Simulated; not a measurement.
# The vacancy V_F in InF3 (R-3c) at charge +1, part 2 of 2

Aim: the structure, spin and electronic states of V_F in InF3 (R-3c) with charge +1. The model is a cell of 64 host atoms with 1 F taken out.

Plane-wave PAW DFT, PBEsol; relaxation and single points of a defect supercell at fixed charge in a uniform background.

So far: The structure; Geometry, PBEsol.

## 3. Levels and charges at this geometry

Level of this step: plane-wave PAW DFT, PBEsol; single point of a charged defect supercell on the structure relaxed with PBEsol.

Defect states can disperse in a cell of this size, so the energy is taken again at a 2×2×2 shifted mesh, on the relaxed structure. This run also reports how far each state near the gap is spread.

The sampling is now a 2×2×2 shifted mesh.

qp1.point/input.yaml

```yaml
crystal:
  checkpoint: "../qp1.relax.run"
  host: checkpoint
total_charge: 1
basis:
  ecutwfc: 420
  xc_grid: 2
hamiltonian:
  xc: pbesol
kpoints:
  mp_grid: { grid: [2, 2, 2], shift: [0.5, 0.5, 0.5] }
scf:
  occupations: { method: fermi_dirac, width: 0.01 }
  max_iter: 60
output:
  forces: true
  eigenvalues: true
  charged_corrections:
    epsilon: [2.34, 2.34, 2.39]
    static_epsilon: [6.02, 6.02, 6.89]
    defect_position: [0.302145, 0.447855, 0.625]
  eigenstates: { localisation: true }
  populations: true
  band_densities: [{ bands: [v1, v1] }, { bands: [c1, c1] }]
  write_density: true
  write_potential: true
  volumetric_format: npy
  elf: true
checkpoint:
  read: "../qp1.relax.run"
  write: "../qp1.point.run"
  compress: false
  write_wavefunctions: false
  write_every: 100000
```

Launch:

```
> dft run input.yaml --threads 4 --pin off --max-ram 6594MiB --backend cpu --events-out ev --progress --plain --runs-dir out
```

Numbers of over 12 decimals in the logs are rounded to 6 here.

Output:

```text
[...]
crystal.checkpoint: the structure is that of <dir>, a `relax` run, at its step 6: its result, under pbesol at a charge of 1 e; 63 atoms read, 0 with a starting moment; crystal.structure_sha256 for this input is
[...]
Crystal: 63 atoms, lattice volume = 974.261 Å³
Basis set: ecut = 420 eV, 19017 PW (Γ), exchange–correlation on 160×160×160 points (8 copies of the dense FFT grid, shifted against one another)
Bands: 331, of which v1, the nominal top of the filled ones, is band 268 counted from 1 (267 counted from 0)
Symmetry: 1 space group operations
[...]
k-points: 4 of 8 (time reversal used)
[...]
Stability of the state it starts from, as read at its close in the unpolarized treatment: not read negative (Ritz values of 1 − χ₀K, real part plus size of imaginary part, from 1.0 to 1.4, by its mixing steps under no symmetry)
[...]
iter 1 solved again at ethr=4.82e-8 eV; its pass at ethr=3.10e-3 eV (dr2=2.59e-4 eV) is discarded
[...]
SCF iter   5: F=-126056.037621 eV  HF=-126056.037621 eV  |F-HF|=1.29e-8  |Δ(HF+E_count)|=   3.40e-7  Δρ=2.61e-6  dr2=4.52e-8  ethr=1.87e-11  ⟨swp⟩=8.2  Hψ=7846  notcnv=0
SCF 1 converged in 5 iterations: F = -126056.037621 eV  dr2 = 4.52e-8
[...]
SCF converged after 5 iterations
Free energy (F): -126056.037621 eV
[...]
Internal energy: -126056.037621 eV  (E = F + TS)
E sigma→0 (E₀):  -126056.037621 eV
Fermi energy:    2.972026 eV
[...]
--- Forces (eV/Å), atoms counted from 1 ---
  atom   1  In     0.00086568    -0.00390753    -0.00523833
  atom   2  In    -0.00259251    -0.00060254     0.00316860
  [... 7 atoms left out ...]
  atom  10  In    -0.00664070    -0.00480858    -0.00236194
  atom  11  F      0.00233632     0.00230629     0.00065338
  atom  12  F      0.00552296     0.00293389    -0.00548182
  [... 1 atom left out ...]
  atom  14  F     -0.00277200     0.00019786     0.00062218
  atom  15  F      0.00284875     0.00068885     0.00082707
  [... 2 atoms left out ...]
  atom  18  F      0.00517944    -0.00380263     0.00506389
  [... 10 atoms left out ...]
  atom  29  F      0.00265539    -0.00040925    -0.00164283
  [... 5 atoms left out ...]
  atom  35  F      0.00270604    -0.00184663    -0.00060160
  [... 10 atoms left out ...]
  atom  46  F     -0.00205433    -0.00082949     0.00006691
  [... 9 atoms left out ...]
  atom  56  In    -0.00757646     0.00505173     0.00313204
  [... 7 atoms left out ...]
  max |Σ_I F_I| component: 1.86e-5 eV/Å
[...]
F Makov-Payne    = n/a  (the rows are of the electrons' constant alone; dft place-levels tells what screens the charge)
[...]
--- Band table (eV) ---
[...]
[... further k-points left out ...]
--- Löwdin populations: 63 sites ---
  site symbol       q [e]
     0     In     11.5122
     1     In     11.5008
  [... 7 atoms left out ...]
     9     In     11.4653
    10      F      7.4526
    11      F      7.4537
  [... 1 atom left out ...]
    13      F      7.4521
    14      F      7.4532
  [... 2 atoms left out ...]
    17      F      7.4537
  [... 10 atoms left out ...]
    28      F      7.4532
  [... 5 atoms left out ...]
    34      F      7.4526
  [... 10 atoms left out ...]
    45      F      7.4521
  [... 9 atoms left out ...]
    55     In     11.4653
  [... 7 atoms left out ...]
  spilling = 0.002907 (of n_electrons = 536.000000)
--- Band densities, each state counted as filled ---
  window                                       electrons  max residual (eV)  cut levels
  bands: [v1, v1]                               2.000000             1.6e-9           0
  bands: [c1, c1]                               2.000000             2.8e-4           0
```

Elapsed: 59 s, on 4 threads of Intel Xeon Platinum 8488C (Sapphire Rapids), shared host; peak memory 5.2 GiB; 3.7 min of CPU time.

The column dr2 measures how far the density is from self-consistency, as an energy; F and HF (Harris–Foulkes) agree once it is small.

Under PBEsol at a 2×2×2 shifted mesh the largest force component on this structure is 0.01 eV/Å.

From eigenstates.tsv, first k-point; energies on the run's zero. The participation number counts the atoms that a state is spread over, of 63; bands count from 0.

```tsv
spin	band	energy (eV)	occupation	participation	largest share on	share
both	262	0.801	2.00	32.0	F61	0.06
both	263	0.811	2.00	18.8	F8	0.12
both	264	0.815	2.00	24.3	F63	0.12
both	265	0.855	2.00	36.5	F7	0.04
both	266	0.865	2.00	23.7	F8	0.08
both	267	0.880	2.00	26.2	F30	0.06
both	268	5.060	0.00	48.1	In10	0.06
both	269	6.298	0.00	28.0	In10	0.10
both	270	6.799	0.00	18.0	In10	0.14
both	271	7.043	0.00	36.9	In56	0.07
both	272	7.340	0.00	37.4	In40	0.05
```

Under PBEsol at the first k-point of a 2×2×2 shifted mesh, the highest filled state is spread over 26 of 63 atoms, and the lowest empty one, 4.18 eV above it, is spread over 48 of 63 atoms.

Löwdin populations of the atoms near the centre, and their excess over far atoms of the same element, which can also hold differences between inequivalent host sites (the log counts sites from 0):

```tsv
atom	distance from the centre (Å)	electrons	excess
In56	2.39	11.465	-0.040
In10	2.40	11.465	-0.040
F18	2.81	7.454	-0.005
F12	2.81	7.454	-0.005
F35	2.83	7.453	-0.006
F11	2.83	7.453	-0.006
F29	2.83	7.453	-0.005
F15	2.84	7.453	-0.005
```

Smooth density of the highest filled band in the ac plane at fractional y = 0.437, through the centre, with atoms of F within 0.45 Å of it.

Ten steps, logarithmic in the rise over the least value, from '0' (0.00 Å⁻³) to '9' (0.22 Å⁻³), each cell a mean:
```
00000000000000000000000100000000
00000000000000000000000000000000
00000000000000000000000000000000
00000000000000000000000000000000
00000000000000000000000000000000
00000000000000000000000000000000
00000000000000000000000111000000
01000000000000001100000135300000
00000000000000000000000025620000
00000000000000000000000002662000
00000000000000000000000000232100
00000000000000000000000000000000
00000000000000000000000000000000
00000000000000000000000000000000
00010000000000000000000000000000
00000000000000000000000000000000
00000000000000000000000000000000
00000001110000000000000000000000
22100002442100001110000000000001
34310002687310002542000012310001
13320001489520001564200024541000
00110000379730000133200013421000
00000000136641001001000000100000
00000000002221000000000000000000
```
Columns run along a (11.5 Å), rows up along c (11.5 Å). Atoms in or near the plane, at fractional coordinates: F at (0.31, 0.12), F at (0.81, 0.13), F at (0.82, 0.62).

Smooth density of the lowest empty band in the ac plane at fractional y = 0.437, through the centre, with atoms of F within 0.45 Å of it.

Ten even steps from '_' (0.01 × 1e-2 Å⁻³) to '@' (3.32 × 1e-2 Å⁻³), each cell a mean:
```
::::::::..____________________............____________________..
..........______________________________________________________
________________________________________________________________
________________________________________________________________
________________________________________________________________
________________________________________________________________
__________............__________________________________________
..________..............::....____..________________________....
....________....::::::::--====::__::::____________::**--____..::
::::__________......::--==**%%##==..________________==++____..::
::::::..__________....::--**@@@@##++==::..__________________..::
....::::..____________..::--**%%##++++++--..________________..::
....::::..________________..::==++==++**++::..________________..
____......____________________....::::----::..__________________
______________________________________........__________________
________________________________________________________________
________________________________________________________________
________________________________________________________________
________________________________________________________________
__________________________________________________..____________
__________________::++..__________________________--##::____..__
..__________________----____......__________________==++____..::
......______________________..........______________________..::
....::....__________________............____________________..::
```
Columns run along a (11.5 Å), rows up along c (11.5 Å). Atoms in or near the plane, at fractional coordinates: F at (0.31, 0.12), F at (0.81, 0.13), F at (0.82, 0.62).

Electrostatic potential energy in the ac plane at fractional y = 0.437, through the centre, with atoms of F within 0.45 Å of it. With pseudopotentials it is smooth inside the atoms' cores, unlike the true potential.

Values in eV, 13 rows by 16 columns, each cell a mean:
```
-10 -10   4   9  11  11   9   4 -10 -10   4   9  11  10   9   4
  8   6   7   9  10  11  11  10   8   6   7   9  11  11  10  10
 10   9   9   9  10  10  11  11  10   9   9  10  10  11  11  11
  3   8   9   8   9   9   9   9   4   8   8   8   6   9   9   9
 -6  -7   9   8   8   7   6   5  -9  -3   8   7 -21 -20   3   3
-19  -1   8   9   9   8   5  -4 -15  -4   7   9   4 -14  -2 -15
-25 -17   4   9  10   9   8   2 -20 -24  -2   8  10  10   8  -4
  3  -1   5   9  10  11  10   9   4  -4   0   7  10  11  10   8
 10   8   8  10  11  11  11  11  10   8   7   8  10  11  11  10
 10   9   8   9  10  10  10  10  10   9   8   9  10  10  10  10
-10   2   8   6 -12  -1   8   7  -8   3   8   6 -13  -2   8   7
 -7   0   9   8 -11 -28  -2  -7  -7   1   9   8 -10 -28  -2  -7
-29 -10   7  10  10   5   4 -15 -29 -10   7  10  10   6   4 -14
```
Columns run along a (11.5 Å; values clipped at the 3rd and 97th percentile), rows up along c (11.5 Å). Atoms in or near the plane, at fractional coordinates: F at (0.31, 0.12), F at (0.81, 0.13), F at (0.82, 0.62).

From the caveats of place-levels on the PBEsol run of this state at a 2×2×2 shifted mesh, each cut to its opening words:

- charge +1: how wide its charge is, is not read beside other atoms or cores, and a band state would take no correction
- charge +1: its alignment with the host at atomic sites is doubtful: the mean over the far sites moves by +0.0516 eV from their farther parts to their nearer, more than [...]
- charge +1: its displacements don't fall off away from the defect: farther atoms stand 0.072 Å off the host's places

## 4. Summary of results

```json
{
  "charge": "+1",
  "total moment": "none, the run has no spin polarisation",
  "energy gained in the first finished relaxation of this state as set up": "1.70 eV, from the randomly displaced start",
  "largest displacement from the ideal sites": "0.32 Å",
  "atoms nearest to the centre": "In 2.39, In 2.40, F 2.81, F 2.81, F 2.83, F 2.83, F 2.83, F 2.84 Å",
  "correction by place-levels, image charge and alignment (PBEsol)": "0.21 eV",
  "highest filled state at the first k-point": "spread over 26 of 63 atoms",
  "lowest empty state at the first k-point": "4.18 eV above it, spread over 48 of 63 atoms"
}
```

**Reading.** At charge +1 the cell relaxes by 1.70 eV from its start (a figure that depends in part on that start) in its first finished relaxation; after the last one (PBEsol) atoms stand up to 0.32 Å from the ideal sites; at the first k-point the highest filled state is spread over 26 of 63 atoms and the lowest empty one lies 4.18 eV above it. place-levels (PBEsol) holds charge +1 at 0 μB, and puts (+1/0) at 4.22 eV (with band filling) (no change of the lowest state) above the valence top, with a gap of 4.17 eV. The energy fell by 1.705 eV from the randomly displaced start; against the sites as typed, In10 ends farthest off, by 0.32 Å, once the mean shift is taken out. Keep in mind: PBEsol makes the gap too small and tends to spread out bound carriers; spin–orbit coupling, which can matter with heavy atoms, is left out.

[Logs are printed without paths, hosts, clocks, repeated set-up lines and the standing remarks that a program may print on its own settings, such as how far it seeks lower states.]

[Hosts, paths, dates, database ids (printed as entryN), source tags and the programs' standing remarks are cut or masked in the printed files.]

[A defect's name tells the site on which it was built; relaxed atoms can leave that site.]

[For some hosts the program warned that the k-mesh of the response run may be too coarse for force constants and the static dielectric constant; such warnings are not shown here.]
